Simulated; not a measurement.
# The substitutional impurity Si_Li in LiF (Fm-3m) at charge +2, part 2 of 2

Wanted: the geometry of Si_Li at charge +2 in LiF (Fm-3m), and the states that it brings. We take a cell of 54 host atoms with 1 Li taken out and 1 Si put in.

Plane-wave PAW DFT, PBEsol; relaxation and single points of a defect supercell at fixed charge in a uniform background.

So far: Set-up; Relaxation, PBEsol.

## Step 3: Single point

Level of this step: plane-wave PAW DFT, PBEsol; single point of a charged defect supercell on the structure relaxed with PBEsol; PAW set soft_1.

The relaxed structure is kept and the sampling changed to a 2×2×2 shifted mesh. This run also reports how far each state near the gap is spread, and the spin density at the nuclei.

The sampling is now a 2×2×2 shifted mesh.

qp2_M1.point/input.yaml

```yaml
crystal:
  checkpoint: "../qp2_M1.relax.run"
  host: checkpoint
total_charge: 2
basis:
  ecutwfc: 420
  xc_grid: 2
hamiltonian:
  xc: pbesol
  pseudopotentials: { kind: paw, paw: { folder: soft_1 }, xc_functional: pbe }
kpoints:
  mp_grid: { grid: [2, 2, 2], shift: [0.5, 0.5, 0.5] }
magnetization:
  spin_polarized: true
  initial_magnetization: 1
  spin_locking: { lock_magnetization: hard }
scf:
  occupations: { method: fermi_dirac, width: 0.01 }
  max_iter: 100
output:
  forces: true
  eigenvalues: true
  charged_corrections:
    epsilon: 2.09
    static_epsilon: 9.46
    defect_position: [0.666667, 0.666667, 0.333333]
  eigenstates: { localisation: true }
  populations: true
  efg: {}
checkpoint:
  read: "../qp2_M1.relax.run"
  write: "../qp2_M1.point.run"
  compress: false
  write_wavefunctions: false
  write_every: 100000
```

On the command line:

```console
$ dft run input.yaml --threads 4 --pin off --max-ram 7536MiB --backend cpu --events-out ev --progress --plain --runs-dir out
```

Numbers of over 12 decimals in the logs are rounded to 6 here.

Output:

```text
[...]
crystal.checkpoint: the structure is that of <dir>, a `relax` run, at its step 11: its result, under pbesol at a charge of 2 e; 54 atoms read, 0 with a starting moment; crystal.structure_sha256 for this input is
[...]
Crystal: 54 atoms, lattice volume = 434.138 Å³
Basis set: ecut = 420 eV, 8441 PW (Γ), exchange–correlation on 120×120×120 points (8 copies of the dense FFT grid, shifted against one another)
Bands: 189, of which v1, the nominal top of the filled ones, is band 135 counted from 1 (134 counted from 0)
Symmetry: 1 space group operations
[...]
k-points: 4 of 8 (time reversal used)
[...]
Starting moments: Σ|m| = 1 μB on 54 of 54 sites; this step starts from the density that it was given
[...]
iter 1 solved again at ethr=7.11e-7 eV; its pass at ethr=3.10e-3 eV (dr2=1.91e-3 eV) is discarded
[...]
SCF iter   6: F=-27601.854836 eV  HF=-27601.854836 eV  |F-HF|=3.14e-9  |Δ(HF+E_count)|=   1.35e-7  Δρ=1.43e-6 (↑1.43e-6 ↓1.34e-6)  dr2=2.33e-8  dr2_m=6.51e-10  M=1.000 μB ∫|m|=1.027 μB  ethr=3.72e-11  ⟨swp⟩=11.0  Hψ=7369  notcnv=0
SCF 1 converged in 6 iterations: F = -27601.854836 eV  dr2 = 2.33e-8
[...]
SCF converged after 6 iterations
Stability checked in part: among states of this total moment the steps that led to this state did not find it unstable. No probe was made; neither looks for a lower state of another moment (fixed_total_moment; see scf.lower_state_search)
Magnetization: 1.0000 μB (135.0000 up, 134.0000 down)
Absolute magnetization: 1.0276 μB (∫|ρ↑−ρ↓|, with the PAW one-centre terms)
[...]
Per-site moments (μB) at R_I (Å): [(0.000713636, 0.798340), (0.00112034, 0.768278), (4.129076631168318e-5, 0.828054), [... 51 left out ...]
Free energy (F): -27601.854836 eV
[...]
Internal energy: -27601.854836 eV  (E = F + TS)
E sigma→0 (E₀):  -27601.854836 eV
Fermi energy:    6.909414 (↑ 8.391978, ↓ 4.399651) eV
[...]
--- Forces (eV/Å), atoms counted from 1 ---
  atom   1  Li     0.00211130    -0.00013378    -0.00874298
  atom   2  F      0.00324428     0.00250754     0.00148412
  [... 10 atoms left out ...]
  atom  13  Li     0.01081107     0.00000737    -0.01151229
  [... 14 atoms left out ...]
  atom  28  F      0.00536820    -0.00260802    -0.05828042
  [... 3 atoms left out ...]
  atom  32  F      0.00398980    -0.05899636    -0.00200725
  [... 1 atom left out ...]
  atom  34  F      0.04551338     0.00323699     0.00048050
  [... 9 atoms left out ...]
  atom  44  F     -0.03912365    -0.00029484     0.00096300
  atom  45  Li     0.00507469     0.00235360     0.00574465
  atom  46  F      0.01290513     0.05684037    -0.00270978
  [... 2 atoms left out ...]
  atom  49  Li     0.00535008     0.00644599     0.00259050
  atom  50  F      0.01052907    -0.00383359     0.05671273
  atom  51  Si    -0.04146399     0.00352725     0.00420672
  [... 3 atoms left out ...]
  max |Σ_I F_I| component: 2.28e-5 eV/Å
--- PAW observables at the nuclei: V_zz in 10²¹ V/m², potentials from the cell's mean, atoms counted from 1 ---
  [... 24 lines on atoms farther from the defect left out ...]
  atom  13  Li V_zz =    +0.100794   η = 0.4105   by run symmetry: allowed
            electrostatic potential = -167.140312 V   contact ρ = 92.982420 e/Å³   contact ρ_s (e/Å³): all electrons +0.007799, valence +0.007675
  [... 28 lines on atoms farther from the defect left out ...]
  atom  28  F  V_zz =    +8.591392   η = 0.0256   by run symmetry: allowed
[...]
atom  32  F  V_zz =    +8.589767   η = 0.0265   by run symmetry: allowed
[...]
atom  34  F  V_zz =   +10.598597   η = 0.0003   by run symmetry: allowed
[...]
atom  44  F  V_zz =    +0.786015   η = 0.0046   by run symmetry: allowed
[...]
atom  45  Li V_zz =    +0.101268   η = 0.4194   by run symmetry: allowed
[...]
atom  46  F  V_zz =    +8.615289   η = 0.0232   by run symmetry: allowed
[...]
atom  49  Li V_zz =    +0.101275   η = 0.4221   by run symmetry: allowed
[...]
atom  50  F  V_zz =    +8.612740   η = 0.0240   by run symmetry: allowed
[...]
atom  51  Si V_zz =    -3.349776   η = 0.0008   by run symmetry: allowed
[...]
--- Charged-cell corrections in eV (Makov–Payne, q = +2.000 e, ε = 2.090 of the electrons, 9.460 with the ions) ---
[...]
E_corr1          = +5.256127  (monopole, q²α_M/2εL)
  F Makov-Payne    = n/a  (the rows are of the electrons' constant alone; dft place-levels tells what screens the charge)
[...]
--- Band table (eV; the first three rows and the last of 8) ---
[...]
[... further k-points left out ...]
--- Löwdin populations: 54 sites ---
  site symbol       q [e]    m [muB]
     0     Li      2.2097     0.0014
     1      F      7.7165     0.0014
  [... 10 atoms left out ...]
    12     Li      2.2172     0.0062
  [... 14 atoms left out ...]
    27      F      7.5142     0.0549
  [... 3 atoms left out ...]
    31      F      7.5142     0.0549
  [... 1 atom left out ...]
    33      F      7.4801     0.0090
  [... 9 atoms left out ...]
    43      F      7.6487     0.0751
    44     Li      2.2173     0.0063
    45      F      7.5138     0.0544
  [... 2 atoms left out ...]
    48     Li      2.2173     0.0063
    49      F      7.5138     0.0545
    50     Si      2.6529     0.5849
  [... 3 atoms left out ...]
  spilling = 0.005928 (of n_electrons = 269.000000)
```

The job ended after 45 s (4 threads of Intel Xeon Platinum 8375C at 2.90GHz (Ice Lake), shared host; peak memory 2 GiB; 2.7 min of CPU time).

In the SCF lines HF is the Harris–Foulkes energy and dr2 the Hartree energy of the density residual, in eV; the loop may stop once dr2 is under the threshold and the program's other checks hold. Hψ counts applications of the Hamiltonian.

Under PBEsol at a 2×2×2 shifted mesh the largest force component on this structure is 0.06 eV/Å.

States next to the filling edge at the first k-point, on the run's own zero (eigenstates.tsv). The participation number counts the atoms that a state is spread over, of 54; bands count from 0.

| spin | band | energy (eV) | occupation | participation | largest share on | share |
| --- | --- | --- | --- | --- | --- | --- |
| down | 128 | 1.219 | 1.00 | 17.3 | F40 | 0.09 |
| down | 129 | 1.262 | 1.00 | 14.0 | F44 | 0.12 |
| down | 130 | 1.268 | 1.00 | 15.8 | F52 | 0.13 |
| down | 131 | 1.286 | 1.00 | 14.3 | F26 | 0.11 |
| down | 132 | 1.316 | 1.00 | 22.1 | F24 | 0.08 |
| down | 133 | 1.352 | 1.00 | 18.3 | F52 | 0.09 |
| down | 134 | 7.443 | 0.00 | 5.3 | Si51 | 0.38 |
| down | 135 | 10.630 | 0.00 | 30.2 | Si51 | 0.10 |
| down | 136 | 11.155 | 0.00 | 25.1 | Si51 | 0.13 |
| down | 137 | 11.295 | 0.00 | 22.8 | Si51 | 0.13 |
| down | 138 | 11.583 | 0.00 | 37.6 | Si51 | 0.09 |
| up | 129 | 1.247 | 1.00 | 14.3 | F40 | 0.12 |
| up | 130 | 1.265 | 1.00 | 15.9 | F52 | 0.12 |
| up | 131 | 1.284 | 1.00 | 14.0 | F26 | 0.09 |
| up | 132 | 1.308 | 1.00 | 22.3 | F24 | 0.08 |
| up | 133 | 1.343 | 1.00 | 18.7 | F52 | 0.09 |
| up | 134 | 6.303 | 1.00 | 4.6 | Si51 | 0.41 |
| up | 135 | 10.408 | 0.00 | 24.5 | Si51 | 0.12 |
| up | 136 | 10.885 | 0.00 | 18.3 | Si51 | 0.17 |
| up | 137 | 11.013 | 0.00 | 16.6 | Si51 | 0.17 |
| up | 138 | 11.505 | 0.00 | 37.2 | Si51 | 0.09 |
| up | 139 | 11.996 | 0.00 | 47.8 | F26 | 0.04 |

Under PBEsol at the first k-point of a 2×2×2 shifted mesh, the highest filled state is spin up, spread over 5 of 54 atoms, and the lowest empty one, 1.14 eV above it, is spin down, spread over 5 of 54 atoms.

Löwdin populations of the atoms near the centre, and their excess over far atoms of the same element, which can also hold differences between inequivalent host sites (the log counts sites from 0):

| atom | distance from the centre (Å) | electrons | excess |
| --- | --- | --- | --- |
| Si51 | 0.06 | 2.653 | - |
| F34 | 1.79 | 7.480 | -0.235 |
| F50 | 1.82 | 7.514 | -0.201 |
| F32 | 1.82 | 7.514 | -0.201 |
| F46 | 1.83 | 7.514 | -0.201 |
| F28 | 1.83 | 7.514 | -0.201 |
| F44 | 2.30 | 7.649 | -0.067 |
| Li49 | 2.92 | 2.217 | 0.004 |

The largest moments in the atoms' spheres: Si51 0.17, F44 0.09, F32 0.06, F28 0.06, F50 0.06, F46 0.06 μB.

Isotropic hyperfine couplings from the contact spin densities (Fermi contact term with core polarisation, no dipolar part), the largest:

| atom | isotope | distance from the centre (Å) | contact spin density (e/Å³) | A (MHz) |
| --- | --- | --- | --- | --- |
| Si51 | 29Si | 0.06 | 20.6 | -2709.8 |
| F44 | 19F | 2.30 | 1.74 | 1084.7 |
| F32 | 19F | 1.82 | 1.36 | 847.8 |
| F28 | 19F | 1.83 | 1.36 | 846.8 |
| F50 | 19F | 1.82 | 1.35 | 840.4 |
| F46 | 19F | 1.83 | 1.35 | 839.7 |
| F34 | 19F | 1.79 | 0.325 | 202.9 |
| F26 | 19F | 3.42 | 0.0306 | 19.1 |
| F54 | 19F | 3.42 | 0.0302 | 18.8 |
| F40 | 19F | 3.43 | 0.0301 | 18.8 |

From the caveats of place-levels on the PBEsol run of this state at a 2×2×2 shifted mesh, each cut to its opening words:

- charge +2 (1 μB): it parts from the run at its places by a charge that spreads by about 1.7 Å along one vector (1.2 Å or more is wide), by its potential at epsilon 2.09, taken [...]
- charge +2 (1 μB): its alignment with the host at atomic sites is doubtful: the cell is too small to show whether the defect's potential has decayed: take a larger one

## Step 4: Outcome

```yaml
charge: +2
total_moment: 1.00 μB, locked in the input
energy_gained_in_the_first_finished_relaxation_of_this_state_as_set_up: 1.91 eV, from the randomly displaced start
largest_displacement_from_the_ideal_sites: 0.29 Å
neighbours_of_si51: F 1.72, F 1.82, F 1.82, F 1.83, F 1.83, F 2.36 Å
correction_by_place_levels_image_charge_and_alignment_pbesol: 1.76 eV
move_of_si51_off_its_site: 0.07 Å
highest_filled_state_at_the_first_k_point: spin up, spread over 5 of 54 atoms
lowest_empty_state_at_the_first_k_point: 1.14 eV above it, spin down, spread over 5 of 54 atoms
largest_contact_hyperfine_coupling: -2710 MHz (29Si, Si51)
```

**Reading.** At charge +2 the cell relaxes by 1.91 eV from its start (a figure that depends in part on that start) in its first finished relaxation; after the last one (PBEsol) atoms stand up to 0.29 Å from the ideal sites; at the first k-point the highest filled state is spread over 5 of 54 atoms and the lowest empty one lies 1.14 eV above it. place-levels (PBEsol) holds charge +2 at 1 μB, and puts (+2/+1) at 3.90 eV above the valence top, with a gap of 9.06 eV. The energy fell by 1.911 eV from the randomly displaced start; against the sites as typed, F44 ends farthest off, by 0.29 Å, once the mean shift is taken out. Against a neutral run at the same places, place-levels reads the difference in charge as wide (1.69 Å where it is widest against the cell, wide from 1.20 Å); the carrier so read can be that of either run. Keep in mind: the images are only 8.5 Å apart; PBEsol makes the gap too small and tends to spread out bound carriers.

[Logs are printed without paths, hosts, clocks, repeated set-up lines and the standing remarks that a program may print on its own settings, such as how far it seeks lower states.]

[Hosts, paths, dates, database ids (printed as entryN), source tags and the programs' standing remarks are cut or masked in the printed files.]

[A defect's name tells the site on which it was built; relaxed atoms can leave that site.]

[For some hosts the program warned that the k-mesh of the response run may be too coarse for force constants and the static dielectric constant; such warnings are not shown here.]
